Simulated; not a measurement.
# Polarisability and absorbance of two-dimensional SnSeS (model structure), part 2 of 3

Wanted: the polarisability per area and the absorbance of a SnSeS (model structure) sheet. The cell was made here by substitution or stacking, whether or not such a phase is known.

DFT, PBE, plane-wave PAW, default files, scalar-relativistic, independent-particle optical response without local fields.

So far: The structure; Relaxation.

**3. Ground state and bands**

The self-consistent density comes first; it also tells whether there is a gap, which decides the occupations and the need for a Drude term.

This step: DFT, PBE, plane-wave PAW, default files, scalar-relativistic, ground state.

The input, input.yaml:

```yaml
crystal:
  lattice:
    - [3.7873471957, 0.0, 0.0]
    - [-1.8936735978, 3.2799388844, 0.0]
    - [0.0, 0.0, 29.6937659311]
  atoms:
    - { symbol: Sn, position: [0.0, 0.0, 0.3226400217] }
    - { symbol: Se, position: [0.3333333333, 0.6666666667, 0.2682488889] }
    - { symbol: S, position: [0.6666666667, 0.3333333333, 0.371723648] }
  periodic: [true, true, false]
kpoints:
  mp_grid: { grid: [8, 8, 1] }
  band_path:
    path:
      - [0.0, 0.0, 0.0]
      - [0.5, 0.0, 0.0]
      - [0.33333333, 0.33333333, 0.0]
      - [0.0, 0.0, 0.0]
    npoints: 20
scf:
  occupations: { method: fermi_dirac, width: 0.05 }
  n_extra_bands: 7
hamiltonian:
  xc: pbe
  pseudopotentials: { kind: paw }
output:
  forces: true
  stress: true
  populations: true
  write_bands: true
  write_density: true
  write_potential: true
  elf: true
  volumetric_format: npy
```

Command:

```bash
> dft run input.yaml --threads 4 --pin off --max-ram 8192MiB --backend cpu --events-out ev --progress --plain --runs-dir out
```

Numbers of over 12 decimals in the logs are rounded to 6 here.

What it wrote:

```text
[...]
Crystal: 3 atoms, lattice volume = 368.864 Å³
Basis set: ecut = 420 eV, 7239 PW (Γ), exchange–correlation on 54×54×400 points (8 copies of the dense FFT grid, shifted against one another)
Bands: 25, of which v1, the nominal top of the filled ones, is band 18 counted from 1 (17 counted from 0)
Symmetry: 6 space group operations
[...]
k-points: 10 of 64 (time reversal used)
[...]
SCF iter   1: F=—  HF=-12396.394441 eV  |F-HF|=—  |Δ(HF+E_count)|=         —  Δρ=1.23e-3  dr2=5.04e-2  ethr=1.77e-3  ⟨swp⟩=13.3  Hψ=1912  notcnv=0  defer=4
[...]
SCF iter   8: F=-12396.389971 eV  HF=-12396.389970 eV  |F-HF|=1.83e-8  |Δ(HF+E_count)|=   1.65e-7  Δρ=2.21e-6  dr2=1.17e-8  ethr=2.78e-10  ⟨swp⟩=27.0  Hψ=2634  notcnv=0
SCF 1 converged in 8 iterations: F = -12396.389971 eV  dr2 = 1.17e-8
[...]
NSCF: frozen V_eff on 61 k-points
WARN: The input density's exchange-correlation potential varies sharply where the density is thin. Do not read a vacuum level from v_tot or v_xc, or from such a field of the output density. On a cell that repeats whose density bears no net charge and no dipole along the vacuum's axis use v_es (v_loc + v_h of the components); under efield.dipole_correction with no amplitude use v_es + v_field, which holds any external [...]
SCF converged after 8 iterations
Free energy (F): -12396.389971 eV
[...]
Internal energy: -12396.389961 eV  (E = F + TS)
E sigma→0 (E₀):  -12396.389966 eV
Entropy (-TS):   -0.000009 eV (-0.003 meV/atom)
Fermi energy:    -5.749603 eV
[...]
--- Forces (eV/Å), atoms counted from 1 ---
  atom   1  Sn    -0.00000000    -0.00000000    -0.00213450
  atom   2  Se     0.00000000    -0.00000000     0.00702418
  atom   3  S      0.00000000     0.00000000    -0.00494548
  max |Σ_I F_I| component: 5.58e-5 eV/Å
--- 2D stress c σ (N/m, compression-positive) ---
       -0.043119      -0.000000      -0.000000
       -0.000000      -0.043119      -0.000000
        0.000000       0.000000       0.000000
  P = ½ c Tr σ = -0.0431 N/m
--- Band table (eV; the first three rows and the last of 10) ---
  k-point 0: bands = [... 14 lower, -7.1456, -7.1456, -6.2500, -6.2500, -4.5967, -2.9763, -1.4545, -1.4545, ... 3 higher]
  k-point 1: bands = [... 14 lower, -7.4545, -7.2518, -7.0488, -6.2750, -4.0531, -2.3167, -1.5164, -1.1163, ... 3 higher]
  k-point 2: bands = [... 14 lower, -8.1107, -8.0222, -7.0705, -6.4149, -4.2878, -1.9976, -0.6039, -0.5318, ... 3 higher]
  k-point 9: bands = [... 14 lower, -9.7608, -9.1598, -7.2271, -6.9588, -4.2764, -0.8244, -0.6568, 0.2069, ... 3 higher]
  the weakly bound empty levels are not read free of the cell's end (no_gap_told)
--- Löwdin populations: 3 sites ---
  site symbol       q [e]
     0     Sn     13.2723
     1     Se     16.2643
     2      S      6.3290
  spilling = 0.003731 (of n_electrons = 36.000000)
```

Run time: 4.5 s. Hardware: 4 threads of AMD EPYC 9R45, shared host; peak memory 0.85 GiB; 14 s of CPU time.

The column dr2 measures how far the density is from self-consistency, as an energy; F and HF (Harris–Foulkes) agree once it is small.

Read-outs, printed or worked out from the files:

```
free energy                  : -12396.3900 eV
Fermi energy                 : -5.750 eV
gap by band count            : 0.9675 eV
electrons                    : 36
symmetry operations          : 6
gap on the path              : 0.9675 eV
least direct gap on the path : 1.364 eV
```

There is a gap, 0.97 eV on the path, so no carriers' term is needed. The cell is left with forces up to 0.01 eV/Å after its relaxation.

The electronic bands at the labelled points (eV, zero at the Fermi level; v1 is the highest filled band, c1 the lowest empty one):

```
  point     v4     v3     v2     v1    c1    c2    c3    c4
      Γ  -1.40  -1.40  -0.50  -0.50  1.15  2.77  4.29  4.29
halfway  -2.36  -2.27  -1.32  -0.67  1.46  3.75  5.15  5.22
      M  -2.88  -2.73  -1.22  -0.90  0.47  3.75  5.21  5.42
halfway  -3.65  -2.99  -1.40  -1.18  1.21  4.75  5.04  5.47
      K  -4.03  -3.74  -1.42  -1.28  1.52  4.98  5.09  6.22
halfway  -3.31  -2.00  -1.46  -1.00  1.76  4.41  4.71  5.31
      Γ  -1.40  -1.40  -0.50  -0.50  1.15  2.77  4.29  4.29
```

Electrostatic potential energy in the ca plane at fractional y = 0.000, with atoms of Sn within 0.2 Å of it. With pseudopotentials it is smooth inside the atoms' cores, unlike the true potential.

Ten even steps from '0' (-20 eV) to '9' (0 eV), each cell a mean:
```
99999999999999987306990168999999999999999999
99999999999999987510210478999999999999999999
99999999999999887753124678999999999999999999
99999999999998876777667777899999999999999999
99999999999998765678887767899999999999999999
99999999999998766677777767899999999999999999
99999999999999877765446778899999999999999999
99999999999999987630002578999999999999999999
99999999999999987403750378999999999999999999
99999999999999987308992168999999999999999999
```
Atoms in or near the plane, at fractional coordinates: Sn at (0.32, 0.00).

ELF in the ca plane at fractional y = 0.000, with atoms of Sn within 0.2 Å of it. It is the smooth field of the valence electrons, not physical close to the nuclei.

Ten even steps from '0' (0.00) to '9' (0.74), each cell a mean:
```
00000000000000000000233100232100000000000000
00000000000000000112343322333210000000000000
00000000000000012456765333456653100000000000
00000000000000024789986423589986420000000000
00000000000000136899986312589998531000000000
00000000000000135899986322589997521000000000
00000000000000013578876433478775310000000000
00000000000000001234554333344421000000000000
00000000000000000001233201332100000000000000
00000000000000000000133000232100000000000000
```
Atoms in or near the plane, at fractional coordinates: Sn at (0.32, 0.00).

**4. Spectrum**

The spectrum is a sum over vertical transitions between filled and empty bands at the fixed density, so many empty bands are needed.

This step: DFT, PBE, plane-wave PAW, default files, scalar-relativistic, independent-particle optical response without local fields.

input.yaml, the sections that differ from step 3:

```yaml
kpoints:
  mp_grid: { grid: [8, 8, 1] }
scf:
  occupations: { method: fixed }
output:
  optics:
    e_range: [0, 12]
    de: 0.05
    sigma: 0.15
    nscf_kmesh: { grid: [15, 15, 1] }
    bands: { spectra_wanted_up_to: 12 }
# crystal, hamiltonian: as in step 3
```

What it wrote:

```text
[...]
Crystal: 3 atoms, lattice volume = 368.864 Å³
Basis set: ecut = 420 eV, 7239 PW (Γ)
Bands: 22, of which v1, the nominal top of the filled ones, is band 18 counted from 1 (17 counted from 0)
Symmetry: 6 space group operations
[...]
k-points: 10 of 64 (time reversal used)
[...]
SCF iter   1: F=—  HF=-12396.395651 eV  |F-HF|=—  |Δ(HF+E_count)|=         —  Δρ=1.23e-3  dr2=5.07e-2  ethr=1.77e-3  ⟨swp⟩=8.0  Hψ=1145  notcnv=0  defer=20
[...]
SCF iter  11: F=-12396.390034 eV  HF=-12396.390034 eV  |F-HF|=3.64e-11  |Δ(HF+E_count)|=  3.64e-11  Δρ=1.81e-8  dr2=3.77e-12  ethr=1.00e-12  ⟨swp⟩=15.5  Hψ=1327  notcnv=0
SCF 1 converged in 11 iterations: F = -12396.390034 eV  dr2 = 3.77e-12
[...]
output.optics: what the bands over the 58 summed would add to eps1, eps2 and the energy-loss function is held between a lower and an upper bound (7 Lanczos steps). eps1, eps2 and their loss function (loss_summed_bands) are given on every row as the summed bands alone make them. Along an axis, on a row where the two bounds hold the loss function to about 1 % of the greater of itself and 0.5 % of |1/eps|, its cell (loss_completed) is given, with the completed eps1 and eps2 that it is formed of (a cell that is left empty reads nan in the table and null in the record). The two bounds hold it so along every axis on all 241 rows up to 12.000 eV. [rest of the remark cut]
SCF converged after 11 iterations
Free energy (F): -12396.390034 eV
[...]
Internal energy: -12396.390034 eV  (E = F + TS)
E sigma→0 (E₀):  -12396.390034 eV
Fermi energy:    -6.249966 eV
[...]
--- Band table (eV; the first three rows and the last of 10) ---
  k-point 0: bands = [... 14 lower, -7.1455, -7.1455, -6.2500, -6.2500, -4.5967, -2.9762, -1.4544, -1.4544]
  k-point 1: bands = [... 14 lower, -7.4545, -7.2517, -7.0487, -6.2749, -4.0530, -2.3166, -1.5162, -1.1162]
  k-point 2: bands = [... 14 lower, -8.1106, -8.0222, -7.0705, -6.4149, -4.2878, -1.9974, -0.6036, -0.5317]
  k-point 9: bands = [... 14 lower, -9.7607, -9.1598, -7.2271, -6.9587, -4.2763, -0.8243, -0.6567, 0.2070]
```

Run time: 20 s. Hardware: 4 threads; peak memory 1.6 GiB.

Numbers from this step:

* static polarisability along x: 4.540 Å
* onset (0.5 % absorbance, or the direct gap if higher): 1.425 eV
* strongest absorbance peak: 4.707 eV
* peak absorbance: 22.34 %
* least direct gap on the mesh: 1.380 eV
* bands summed: 58
* spectra valid up to: 17.20 eV
* program's estimate of the k-sum error in Im epsilon: 0.11 %
* electrons in the f-sum: 16.18

The absorbance of the free sheet, E ∥ x or y has structure finer than the step of the table below, so its rows give means over 0.25 eV, whole bins alone (the curve runs from 0 to 12 eV). Peaks (eV: height): 3.600: 19.6, 4.700: 22.3, 6.400: 16.5, 8.650: 13.6.

Absorbance of the free sheet, E ∥ x or y against photon energy; means over each step:

```
photon energy (eV)  absorbance of the free sheet, E ∥ x or y (%)
              1.00                                       0.00127
              1.25                                         0.124
              1.50                                         0.727
              1.75                                          1.64
              2.00                                          2.03
              2.25                                          2.15
              2.50                                          3.19
              2.75                                          4.48
              3.00                                          4.68
              3.25                                          7.71
              3.50                                          17.1
              3.75                                          16.9
              4.00                                          13.3
              4.25                                          13.1
              4.50                                          16.1
              4.75                                          21.0
              5.00                                          16.2
              5.25                                          14.6
              5.50                                          13.2
              5.75                                          12.8
              6.00                                          15.6
              6.25                                          15.7
              6.50                                          15.7
              6.75                                          11.9
              7.00                                          7.46
              7.25                                          6.57
              7.50                                          5.41
              7.75                                          5.09
              8.00                                          6.23
              8.25                                          7.50
              8.50                                          11.9
              8.75                                          12.8
              9.00                                          10.3
              9.25                                          8.20
              9.50                                          7.04
              9.75                                          6.83
             10.00                                          6.25
             10.25                                          5.15
             10.50                                          4.80
             10.75                                          4.59
             11.00                                          5.08
             11.25                                          5.08
             11.50                                          5.08
             11.75                                          5.24
```

The Im polarisability per area, E ∥ x or y has structure finer than the step of the table below, so its rows give means over 0.5 eV, whole bins alone (the curve runs from 0 to 12 eV). Peaks (eV: height): 3.60: 10.8, 4.70: 9.81, 8.65: 2.87.

Im polarisability per area, E ∥ x or y against photon energy; means over each step:

photon energy (eV), Im polarisability per area, E ∥ x or y (Å) and a bar:
```
      0.5        0.0 
      1.0        0.0 
      1.5        0.8 ###
      2.0        1.6 ######
      2.5        2.1 #######
      3.0        2.7 ##########
      3.5        8.5 ##############################
      4.0        6.3 ######################
      4.5        7.2 #########################
      5.0        6.5 #######################
      5.5        4.4 ################
      6.0        4.7 ################
      6.5        4.4 ################
      7.0        2.0 #######
      7.5        1.2 ####
      8.0        1.3 #####
      8.5        2.4 ########
      9.0        2.0 #######
      9.5        1.3 #####
     10.0        1.0 ####
     10.5        0.8 ###
     11.0        0.7 ###
     11.5        0.7 ###
```

(Part 2 of 3 ends here.)

[Logs are printed without paths, hosts, clocks, repeated set-up lines and the standing remarks that a program may print on its own settings, such as how far it seeks lower states.]

[Hosts, paths, dates, database ids (printed as entryN), source tags and the programs' standing remarks are cut or masked in the printed files.]
